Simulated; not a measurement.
# Optical response of BaF2 (Frankdicksonite)

Wanted: where BaF2 (Frankdicksonite) starts to absorb, how strongly, and its refractive index.

Main program and level: unnamed code; DFT, PBE, plane-wave PAW, default files, scalar-relativistic, independent-particle optical response without local fields.

**1. Starting point**

The structure is cubic, space group Fm-3m (No. 225). The conventional cell has a = 6.200 Å, b = 6.200 Å, c = 6.200 Å, α = 90.00°, β = 90.00°, γ = 90.00°. Ba has 8 F at 2.68 Å nearest. F has 4 Ba at 2.68 Å nearest. Farther neighbours and most contacts between anions are not listed.

**2. Ground state and bands**

The self-consistent density comes first; it also tells whether there is a gap, which decides the occupations and the need for a Drude term.

This step: DFT, PBE, plane-wave PAW, default files, scalar-relativistic, ground state.

input.yaml reads:

```yaml
crystal:
  lattice:
    - [0.0, 3.10005, 3.10005]
    - [3.10005, 0.0, 3.10005]
    - [3.10005, 3.10005, 0.0]
  atoms:
    - { symbol: Ba, position: [0.0, 0.0, 0.0] }
    - { symbol: F, position: [0.75, 0.75, 0.75] }
    - { symbol: F, position: [0.25, 0.25, 0.25] }
kpoints:
  mp_grid: { grid: [7, 7, 7] }
  band_path:
    path:
      - [[0.0, 0.0, 0.0], [0.5, 0.0, 0.5], [0.5, 0.25, 0.75], [0.375, 0.375, 0.75], [0.0, 0.0, 0.0], [0.5, 0.5, 0.5], [0.625, 0.25, 0.625], [0.5, 0.25, 0.75], [0.5, 0.5, 0.5], [0.375, 0.375, 0.75]]
      - [[0.625, 0.25, 0.625], [0.5, 0.0, 0.5]]
    npoints: 5
scf:
  occupations: { method: fermi_dirac, width: 0.05 }
  n_extra_bands: 7
hamiltonian:
  xc: pbe
  pseudopotentials: { kind: paw }
output:
  forces: true
  stress: true
  populations: true
  write_bands: true
```

Command:

```
> dft run input.yaml --threads 4 --pin off --max-ram 8192MiB --backend cpu --events-out ev --progress --plain --runs-dir out
```

Numbers of over 12 decimals in the logs are rounded to 6 here.

The log of the run:

```text
scf.n_extra_bands = 7 over 12 filled bands (N_el = 24.0): the run solves 19 bands
Engine: dft, x86_64-unknown-linux-gnu
Pseudopotentials: kind: paw
Pseudopotential: Ba, paw, valence charge 10, recommended cutoff 420 eV (normal), Ba.paw
Pseudopotential: F, paw, valence charge 7, recommended cutoff 420 eV (normal), F.paw
Functional definition: PBE
  parameter kappa = 0.804
  parameter beta = 0.066725
  exchange = pbe_x(kappa = kappa, mu = beta*pi^2/3)
  correlation = pbe_c(beta = beta)
Crystal: 3 atoms, lattice volume = 59.585 Å³
Basis set: ecut = 420 eV, 1211 PW (Γ), exchange–correlation on 60×60×60 points (8 copies of the dense FFT grid, shifted against one another)
Bands: 19, of which v1, the nominal top of the filled ones, is band 12 counted from 1 (11 counted from 0)
Symmetry: 48 space group operations
Space group: Fm-3m (ITA 225), of the structure as read, at distance tolerance 3.9e-5 Å
k-points: 20 of 343
Non-local potential: Ba, projectors of the file, l = 0: 3, l = 1: 2, l = 2: 2, l = 3: 2
Non-local potential: F, projectors of the file, l = 0: 2, l = 1: 2, l = 2: 1
PAW form: soft (Blöchl's): semilocal exchange-correlation on the pseudo side does not see the compensation charge
PAW one-centre angular grid: Ba, 194 points (default); XC on 64 Gauss nodes
PAW one-centre angular grid: F, 110 points (default); XC on 64 Gauss nodes
Initial density: superposition of atomic densities (neutral atoms: chi_scale 0, normalization atom), corrected by the library's trained network
Initial wavefunctions: pseudopotential atomic-orbital guess
Functional: x = pbe(κ = 0.804, μ = 0.219515), c = pbe(β = 0.066725)
SCF iter   1: F=—  HF=-7572.403768 eV  |F-HF|=—  |Δ(HF+E_count)|=         —  Δρ=1.05e-3  dr2=5.73e-4  ethr=1.77e-3  ⟨swp⟩=7.4  Hψ=2565  notcnv=0  defer=7
preconditioner: auto → none  [insulator: Δε(μ)=6.844 eV  Ē_g=17.882 eV  σ=0.050 eV  W_gap=1.00  n_scr=14 (ndim 8)  ℏωp=23.6 eV  f_vac=0.138  D(μ)=0.00/eV (n_scr^D=0)  ε∞_Penn≈2.7]
SCF iter   2: F=—  HF=-7572.404564 eV  |F-HF|=—  |Δ(HF+E_count)|=   7.96e-4  Δρ=1.80e-3  dr2=1.34e-3  ethr=2.39e-6  ⟨swp⟩=2.0  Hψ=818  notcnv=0  defer=16
SCF iter   3: F=—  HF=-7572.404273 eV  |F-HF|=—  |Δ(HF+E_count)|=   2.91e-4  Δρ=6.06e-4  dr2=1.68e-4  ethr=2.39e-6  ⟨swp⟩=2.2  Hψ=470  notcnv=0  defer=16
SCF iter   4: F=—  HF=-7572.404317 eV  |F-HF|=—  |Δ(HF+E_count)|=   4.34e-5  Δρ=2.12e-4  dr2=2.29e-5  ethr=7.02e-7  ⟨swp⟩=2.8  Hψ=562  notcnv=0  defer=16
SCF iter   5: F=—  HF=-7572.404407 eV  |F-HF|=—  |Δ(HF+E_count)|=   9.03e-5  Δρ=7.25e-5  dr2=2.60e-6  ethr=9.53e-8  ⟨swp⟩=2.4  Hψ=510  notcnv=0  defer=16
SCF iter   6: F=—  HF=-7572.404407 eV  |F-HF|=—  |Δ(HF+E_count)|=   3.53e-7  Δρ=3.45e-5  dr2=6.17e-7  ethr=1.08e-8  ⟨swp⟩=1.9  Hψ=409  notcnv=0  defer=16
SCF iter   7: F=-7572.404407 eV  HF=-7572.404407 eV  |F-HF|=3.61e-8  |Δ(HF+E_count)|=   1.59e-7  Δρ=8.74e-6  dr2=4.04e-8  ethr=4.17e-10  ⟨swp⟩=7.8  Hψ=2461  notcnv=0
SCF 1 converged in 7 iterations: F = -7572.404407 eV  dr2 = 4.04e-8
  greatest PAW one-centre occupation: 0.955 electrons in one spin orbital (limit 2), on the Ba atom at site 0 (counted from 0), in its partial waves of l = 0
NSCF: frozen V_eff on 52 k-points
SCF converged after 7 iterations
Free energy (F): -7572.404407 eV
Harris-Foulkes:  -7572.404407 eV  (|F-HF|=3.61e-8)
Internal energy: -7572.404407 eV  (E = F + TS)
E sigma→0 (E₀):  -7572.404407 eV
Fermi energy:    6.656879 eV
--- Per-component energies (eV) ---
  E_band       = -101.601737
  E_kinetic    = 583.812109
  E_local      = -1550.072128  (includes V_loc(G=0)·N_el)
  E_nonlocal   = 203.537446
  E_hartree    = 585.981674
  E_xc         = -330.124730
  E_vxc        = -343.235906  (∫ρ·V_xc dr)
  E_paw        = -5626.601904  (= ΣΔE_a)
  E_vpaw       = -167.602649  (= ΣTr[D̂ρ^β])
  E_aug_tail   = 0.004137  (compensation charges beyond the density's cutoff)
  E_ewald      = -1438.941011
  E_smearing   = -0.000000  (= −TS)
  E_closure    = -0.000000  (closes the sum)
  Σ components = -7572.404407   (vs F -7572.404407, Δ=0.00e0)
--- Forces (eV/Å), atoms counted from 1 ---
  atom   1  Ba    -0.00000000    -0.00000000    -0.00000000
  atom   2  F      0.00000000     0.00000000     0.00000000
  atom   3  F      0.00000000    -0.00000000    -0.00000000
  max |Σ_I F_I| component: 6.94e-18 eV/Å
--- Stress (GPa, compression-positive) ---
        1.271501       0.000000      -0.000000
        0.000000       1.271501       0.000000
       -0.000000       0.000000       1.271501
  P = ⅓ Tr σ = 1.2715 GPa (12.715 kbar)
--- Band table (eV; the first three rows and the last of 20) ---
  k-point 0: bands = [... 8 lower, 1.6532, 3.0331, 3.0331, 3.0331, 9.9594, 12.3997, 12.3997, 14.5874, ... 3 higher]
  k-point 1: bands = [... 8 lower, 1.8598, 2.9008, 3.0084, 3.0084, 10.4090, 12.3778, 12.3778, 14.3262, ... 3 higher]
  k-point 2: bands = [... 8 lower, 2.3242, 2.6582, 2.9667, 2.9667, 11.3474, 12.3632, 12.3632, 13.7518, ... 3 higher]
  k-point 19: bands = [... 8 lower, 2.6314, 2.7885, 2.8965, 2.9498, 10.7540, 12.8391, 12.9509, 13.3638, ... 3 higher]
--- Löwdin populations: 3 sites ---
  site symbol       q [e]
     0     Ba      8.2028
     1      F      7.7876
     2      F      7.7876
  spilling = 0.009254 (of n_electrons = 24.000000)
```

Elapsed: 0.5 s, on 4 threads of Intel Xeon 6975P-C (Granite Rapids), shared host; peak memory 0.45 GiB; 1.5 s of CPU time.

Reading the cycles: dr2 is the Hartree energy of the density residual (eV), the measure of convergence; HF is the Harris–Foulkes estimate of the energy, which meets the free energy F at convergence.

Read-outs, printed or worked out from the files:

- free energy: -7572.4044 eV
- Fermi energy: 6.657 eV
- gap by band count: 6.851 eV
- electrons: 24
- symmetry operations: 48
- pressure: 1.272 GPa
- gap on the k-mesh: 6.851 eV
- volume: 59.58 Å³
- gap on the path: 6.828 eV
- least direct gap on the path: 6.926 eV

There is a gap, 6.83 eV on the path, so no carriers' term is needed. The cell is left with a pressure of 1.3 GPa, as it stands unrelaxed at this level.

The electronic bands at the labelled points (eV, zero at the Fermi level; v1 is the highest filled band, c1 the lowest empty one):

| point | v4 | v3 | v2 | v1 | c1 | c2 | c3 | c4 |
| --- | --- | --- | --- | --- | --- | --- | --- | --- |
| Γ | -5.00 | -3.62 | -3.62 | -3.62 | 3.30 | 5.74 | 5.74 | 7.93 |
| 0.60 of the way | -4.45 | -4.19 | -3.58 | -3.58 | 4.27 | 6.37 | 6.38 | 6.53 |
| X | -3.88 | -3.85 | -3.85 | -3.69 | 3.79 | 5.55 | 7.23 | 8.51 |
| 0.40 of the way | -3.88 | -3.87 | -3.86 | -3.70 | 3.87 | 5.69 | 6.88 | 7.70 |
| W | -3.88 | -3.88 | -3.83 | -3.74 | 4.05 | 6.32 | 6.42 | 6.42 |
| 0.40 of the way | -3.97 | -3.87 | -3.75 | -3.74 | 4.05 | 6.11 | 6.36 | 6.80 |
| K | -4.05 | -3.87 | -3.75 | -3.70 | 4.04 | 5.92 | 6.44 | 7.21 |
| 0.40 of the way | -4.28 | -4.14 | -3.83 | -3.52 | 4.75 | 5.64 | 6.03 | 6.84 |
| Γ | -5.00 | -3.62 | -3.62 | -3.62 | 3.30 | 5.74 | 5.74 | 7.93 |
| 0.60 of the way | -4.29 | -4.02 | -3.69 | -3.69 | 4.78 | 5.71 | 5.71 | 7.02 |
| L | -4.18 | -3.89 | -3.70 | -3.70 | 5.65 | 5.73 | 5.73 | 6.02 |
| 0.60 of the way | -4.30 | -3.83 | -3.78 | -3.62 | 4.46 | 6.03 | 6.03 | 6.87 |
| U | -4.05 | -3.87 | -3.75 | -3.70 | 4.04 | 5.92 | 6.44 | 7.21 |
| 0.60 of the way | -3.97 | -3.87 | -3.75 | -3.74 | 4.05 | 6.11 | 6.36 | 6.80 |
| W | -3.88 | -3.88 | -3.83 | -3.74 | 4.05 | 6.32 | 6.42 | 6.42 |
| 0.60 of the way | -4.38 | -3.86 | -3.75 | -3.63 | 4.70 | 5.89 | 5.95 | 6.82 |
| L | -4.18 | -3.89 | -3.70 | -3.70 | 5.65 | 5.73 | 5.73 | 6.02 |
| 0.40 of the way | -4.36 | -3.87 | -3.74 | -3.63 | 4.83 | 5.87 | 5.87 | 6.80 |
| K | -4.05 | -3.87 | -3.75 | -3.70 | 4.04 | 5.92 | 6.44 | 7.21 |
| jump to U | -4.05 | -3.87 | -3.75 | -3.70 | 4.04 | 5.92 | 6.44 | 7.21 |
| 0.60 of the way | -3.89 | -3.86 | -3.84 | -3.70 | 3.83 | 5.62 | 7.04 | 8.05 |
| X | -3.88 | -3.85 | -3.85 | -3.69 | 3.79 | 5.55 | 7.23 | 8.51 |

**3. Spectrum**

With the density converged, the vertical transitions are summed over the zone.

This step: DFT, PBE, plane-wave PAW, default files, scalar-relativistic, independent-particle optical response without local fields.

input.yaml, the sections that differ from step 2:

```yaml
kpoints:
  mp_grid: { grid: [7, 7, 7] }
scf:
  occupations: { method: fixed }
output:
  optics:
    e_range: [0, 14]
    de: 0.05
    sigma: 0.1
    nscf_kmesh: { grid: [6, 6, 6] }
    bands: { spectra_wanted_up_to: 14 }
# crystal, hamiltonian: as in step 2
```

The log of the run:

```text
[...]
Crystal: 3 atoms, lattice volume = 59.585 Å³
Basis set: ecut = 420 eV, 1211 PW (Γ)
Bands: 16, of which v1, the nominal top of the filled ones, is band 12 counted from 1 (11 counted from 0)
[... 1 set-up line as in the run before ...]
[...]
k-points: 20 of 343
[...]
SCF iter   1: F=—  HF=-7572.403848 eV  |F-HF|=—  |Δ(HF+E_count)|=         —  Δρ=6.62e-4  dr2=2.20e-4  ethr=1.77e-3  ⟨swp⟩=4.9  Hψ=1668  notcnv=0  defer=32
[...]
SCF iter  10: F=-7572.404374 eV  HF=-7572.404374 eV  |F-HF|=2.73e-12  |Δ(HF+E_count)|=  4.55e-12  Δρ=6.35e-9  dr2=1.36e-14  ethr=1.00e-12  ⟨swp⟩=6.5  Hψ=1697  notcnv=0
SCF 1 converged in 10 iterations: F = -7572.404374 eV  dr2 = 1.36e-14
[...]
NSCF: frozen V_eff on 16 k-points
[...]
output.optics: what the bands over the 29 summed would add to eps1, eps2 and the energy-loss function is held between a lower and an upper bound (13 Lanczos steps). eps1, eps2 and their loss function (loss_summed_bands) are given on every row as the summed bands alone make them. Along an axis, on a row where the two bounds hold the loss function to about 1 % of the greater of itself and 0.5 % of |1/eps|, its cell (loss_completed) is given, with the completed eps1 and eps2 that it is formed of (a cell that is left empty reads nan in the table and null in the record). The two bounds hold it so along every axis on all 281 rows up to 14.000 eV. [rest of the remark cut]
SCF converged after 10 iterations
Free energy (F): -7572.404374 eV
[...]
Internal energy: -7572.404374 eV  (E = F + TS)
E sigma→0 (E₀):  -7572.404374 eV
Fermi energy:    3.108638 eV
[...]
--- Band table (eV; the first three rows and the last of 20) ---
  k-point 0: bands = [... 8 lower, 1.6532, 3.0332, 3.0332, 3.0332, 9.9592, 12.3997, 12.3997, 14.5874]
  k-point 1: bands = [... 8 lower, 1.8598, 2.9009, 3.0085, 3.0085, 10.4089, 12.3777, 12.3777, 14.3262]
  k-point 2: bands = [... 8 lower, 2.3242, 2.6583, 2.9668, 2.9668, 11.3472, 12.3631, 12.3631, 13.7517]
  k-point 19: bands = [... 8 lower, 2.6315, 2.7886, 2.8966, 2.9499, 10.7539, 12.8390, 12.9509, 13.3637]
```

The job ended after 3.8 s (4 threads; peak memory 0.7 GiB).

Numbers from this step:

- electronic dielectric constant ε∞, mean over x, y and z (by symmetry where fewer were run): 2.517
- absorption onset, first axis (α over 10⁴ cm⁻¹, or the direct gap if that lies higher): 6.926 eV
- main peak of Im epsilon, first axis: 9.842 eV
- least direct gap on the mesh: 6.926 eV
- bands summed: 29
- spectra valid up to: 17.31 eV
- program's estimate of the k-sum error in Im epsilon: 0.14 %
- electrons in the f-sum: 11.36

The Im ε, any direction has structure finer than the step of the table below, so its rows give means over 0.5 eV, whole bins alone (the curve runs from 0 to 14 eV). Peaks (eV: height): 8.90: 2.01, 9.85: 5.22, 11.85: 3.66, 12.75: 2.53.

Im ε, any direction against photon energy; means over each step:

photon energy (eV), Im ε, any direction and a bar:
```
      6.5       0.00 
      7.0       0.13 #
      7.5       0.43 ###
      8.0       0.86 ######
      8.5       0.99 #######
      9.0       1.54 ###########
      9.5       3.31 #######################
     10.0       4.28 ##############################
     10.5       3.65 ##########################
     11.0       2.27 ################
     11.5       1.51 ###########
     12.0       2.60 ##################
     12.5       1.96 ##############
     13.0       1.87 #############
     13.5       1.10 ########
```

Table of Re ε, any direction by photon energy:

| photon energy (eV) | Re ε, any direction |
| --- | --- |
| 0.0 | 2.52 |
| 0.5 | 2.52 |
| 1.0 | 2.53 |
| 1.5 | 2.54 |
| 2.0 | 2.56 |
| 2.5 | 2.58 |
| 3.0 | 2.61 |
| 3.5 | 2.65 |
| 4.0 | 2.70 |
| 4.5 | 2.76 |
| 5.0 | 2.84 |
| 5.5 | 2.94 |
| 6.0 | 3.07 |
| 6.5 | 3.27 |
| 7.0 | 3.66 |
| 7.5 | 3.87 |
| 8.0 | 4.03 |
| 8.5 | 3.99 |
| 9.0 | 3.95 |
| 9.5 | 5.21 |
| 10.0 | 1.76 |
| 10.5 | 1.34 |
| 11.0 | 0.853 |
| 11.5 | 2.13 |
| 12.0 | 0.452 |
| 12.5 | 1.75 |
| 13.0 | 0.321 |
| 13.5 | 0.559 |
| 14.0 | 1.16 |

The reflectivity at normal incidence, any direction has structure finer than the step of the table below, so its rows give means over 0.5 eV, whole bins alone (the curve runs from 0 to 14 eV). Peaks (eV: height): 9.85: 24.6, 10.70: 21.5, 11.90: 20.6, 12.90: 16.7.

Table of reflectivity at normal incidence, any direction by photon energy; means over each step:

| photon energy (eV) | reflectivity at normal incidence, any direction (%) |
| --- | --- |
| 0.5 | 5.15 |
| 1.0 | 5.18 |
| 1.5 | 5.24 |
| 2.0 | 5.31 |
| 2.5 | 5.42 |
| 3.0 | 5.55 |
| 3.5 | 5.72 |
| 4.0 | 5.92 |
| 4.5 | 6.18 |
| 5.0 | 6.51 |
| 5.5 | 6.92 |
| 6.0 | 7.48 |
| 6.5 | 8.30 |
| 7.0 | 9.72 |
| 7.5 | 10.8 |
| 8.0 | 11.8 |
| 8.5 | 12.3 |
| 9.0 | 14.3 |
| 9.5 | 20.4 |
| 10.0 | 21.5 |
| 10.5 | 20.4 |
| 11.0 | 15.1 |
| 11.5 | 8.41 |
| 12.0 | 16.4 |
| 12.5 | 10.5 |
| 13.0 | 14.1 |
| 13.5 | 7.45 |

Values under 1 per cm are given as 1. Table of absorption coefficient, any direction by photon energy:

| photon energy (eV) | absorption coefficient, any direction (1/cm) |
| --- | --- |
| 0.000 | 1 |
| 0.500 | 1 |
| 1.000 | 1 |
| 1.500 | 1 |
| 2.000 | 1 |
| 2.500 | 1 |
| 3.000 | 1 |
| 3.500 | 1 |
| 4.000 | 1 |
| 4.500 | 1 |
| 5.000 | 1 |
| 5.500 | 1 |
| 6.000 | 1 |
| 6.500 | 1 |
| 7.000 | 24423 |
| 7.500 | 77223 |
| 8.000 | 1.8e5 |
| 8.500 | 2.3e5 |
| 9.000 | 3.6e5 |
| 9.500 | 7.1e5 |
| 10.000 | 1.2e6 |
| 10.500 | 1.2e6 |
| 11.000 | 9.5e5 |
| 11.500 | 4.0e5 |
| 12.000 | 1.3e6 |
| 12.500 | 8.4e5 |
| 13.000 | 1.2e6 |
| 13.500 | 8.0e5 |
| 14.000 | 3.6e5 |

Table of refractive index n and extinction k by photon energy:

| photon energy (eV) | n | k |
| --- | --- | --- |
| 0.0 | 1.59 | 0 |
| 0.5 | 1.59 | 0 |
| 1.0 | 1.59 | 0 |
| 1.5 | 1.59 | 0 |
| 2.0 | 1.60 | 0 |
| 2.5 | 1.61 | 0 |
| 3.0 | 1.62 | 0 |
| 3.5 | 1.63 | 0 |
| 4.0 | 1.64 | 0 |
| 4.5 | 1.66 | 0 |
| 5.0 | 1.68 | 0 |
| 5.5 | 1.71 | 0 |
| 6.0 | 1.75 | 0 |
| 6.5 | 1.81 | 0 |
| 7.0 | 1.91 | 0.0344 |
| 7.5 | 1.97 | 0.102 |
| 8.0 | 2.02 | 0.221 |
| 8.5 | 2.01 | 0.261 |
| 9.0 | 2.03 | 0.395 |
| 9.5 | 2.40 | 0.733 |
| 10.0 | 1.79 | 1.20 |
| 10.5 | 1.62 | 1.13 |
| 11.0 | 1.26 | 0.854 |
| 11.5 | 1.50 | 0.343 |
| 12.0 | 1.24 | 1.04 |
| 12.5 | 1.48 | 0.666 |
| 13.0 | 1.05 | 0.880 |
| 13.5 | 0.951 | 0.587 |
| 14.0 | 1.11 | 0.251 |

At chosen wavelengths:

| wavelength (nm) | n | k | R (%) | 1/α |
| --- | --- | --- | --- | --- |
| 1550 | 1.59 | 0.000 | 5.2 | over 1 mm |
| 800 | 1.59 | 0.000 | 5.2 | over 1 mm |
| 633 | 1.60 | 0.000 | 5.3 | over 1 mm |
| 450 | 1.61 | 0.000 | 5.5 | over 1 mm |
| 405 | 1.62 | 0.000 | 5.6 | over 1 mm |
| 308 | 1.64 | 0.000 | 5.9 | over 1 mm |
| 193 | 1.80 | 0.000 | 8.1 | over 1 mm |

Through 1 µm of it, D65 light comes out colourless (x = 0.313, y = 0.329; 90 % transmitted).

The f-sum over the summed bands holds 11.4 of the cell's 24 electrons outside the frozen cores, 6 of which lie in bands more than 12 eV below the Fermi level, whose transitions come at higher energies. Up to 14 eV the strength has a mean oscillator energy of 10.6 eV, and these transitions give 54 % of ε∞ − 1 along x; the rest comes from higher ones.

**4. What came out**

| Item | Value |
| --- | --- |
| gap on the path | 6.83 eV |
| least direct gap on the path | 6.93 eV |
| electronic dielectric constant ε∞, mean over x, y and z (by symmetry where fewer were run) (independent particles) | 2.52 |
| absorption onset, first axis (α over 10⁴ cm⁻¹, or the direct gap if that lies higher) | 6.93 eV |
| main peak of Im epsilon, first axis | 9.84 eV |

**Reading.** At this level (PBE, independent particles) BaF2 has ε∞ = 2.52 and n = 1.59 at 1550 nm; absorption sets in near 6.9 eV, and Im ε peaks at 9.8 eV. The gap is indirect (6.83 eV), so absorption without phonons can begin only at the direct gap of 6.93 eV. Absorption passes 10⁴ cm⁻¹ from the direct gap on, 6.93 eV, in the ultraviolet, so the visible is passed. Distinct maxima of Im ε, read by a parabola through the highest points, lie at 9.84 eV (5.2), 10.38 eV (3.9), 11.84 eV (3.7) and 12.73 eV (2.5). The f-sum over the summed bands holds 11.4 of the cell's 24 electrons outside the frozen cores, 6 of which lie in bands more than 12 eV below the Fermi level, whose transitions come at higher energies. Up to 14 eV the strength has a mean oscillator energy of 10.6 eV, and these transitions give 54 % of ε∞ − 1 along x; the rest comes from higher ones. Through 1 µm of it, D65 light comes out colourless (x = 0.313, y = 0.329; 90 % transmitted). Excitons and phonon-assisted transitions are missing, and so are local fields; PBE gaps are as a rule too small, which pulls the onset down and ε∞ up. In the base run ε includes the program's bounded estimate of what the bands above those summed add. Spin-orbit coupling is left out although heavy atoms are present.

[Logs are printed without paths, hosts, clocks, repeated set-up lines and the standing remarks that a program may print on its own settings, such as how far it seeks lower states.]

[Hosts, paths, dates, database ids (printed as entryN), source tags and the programs' standing remarks are cut or masked in the printed files.]
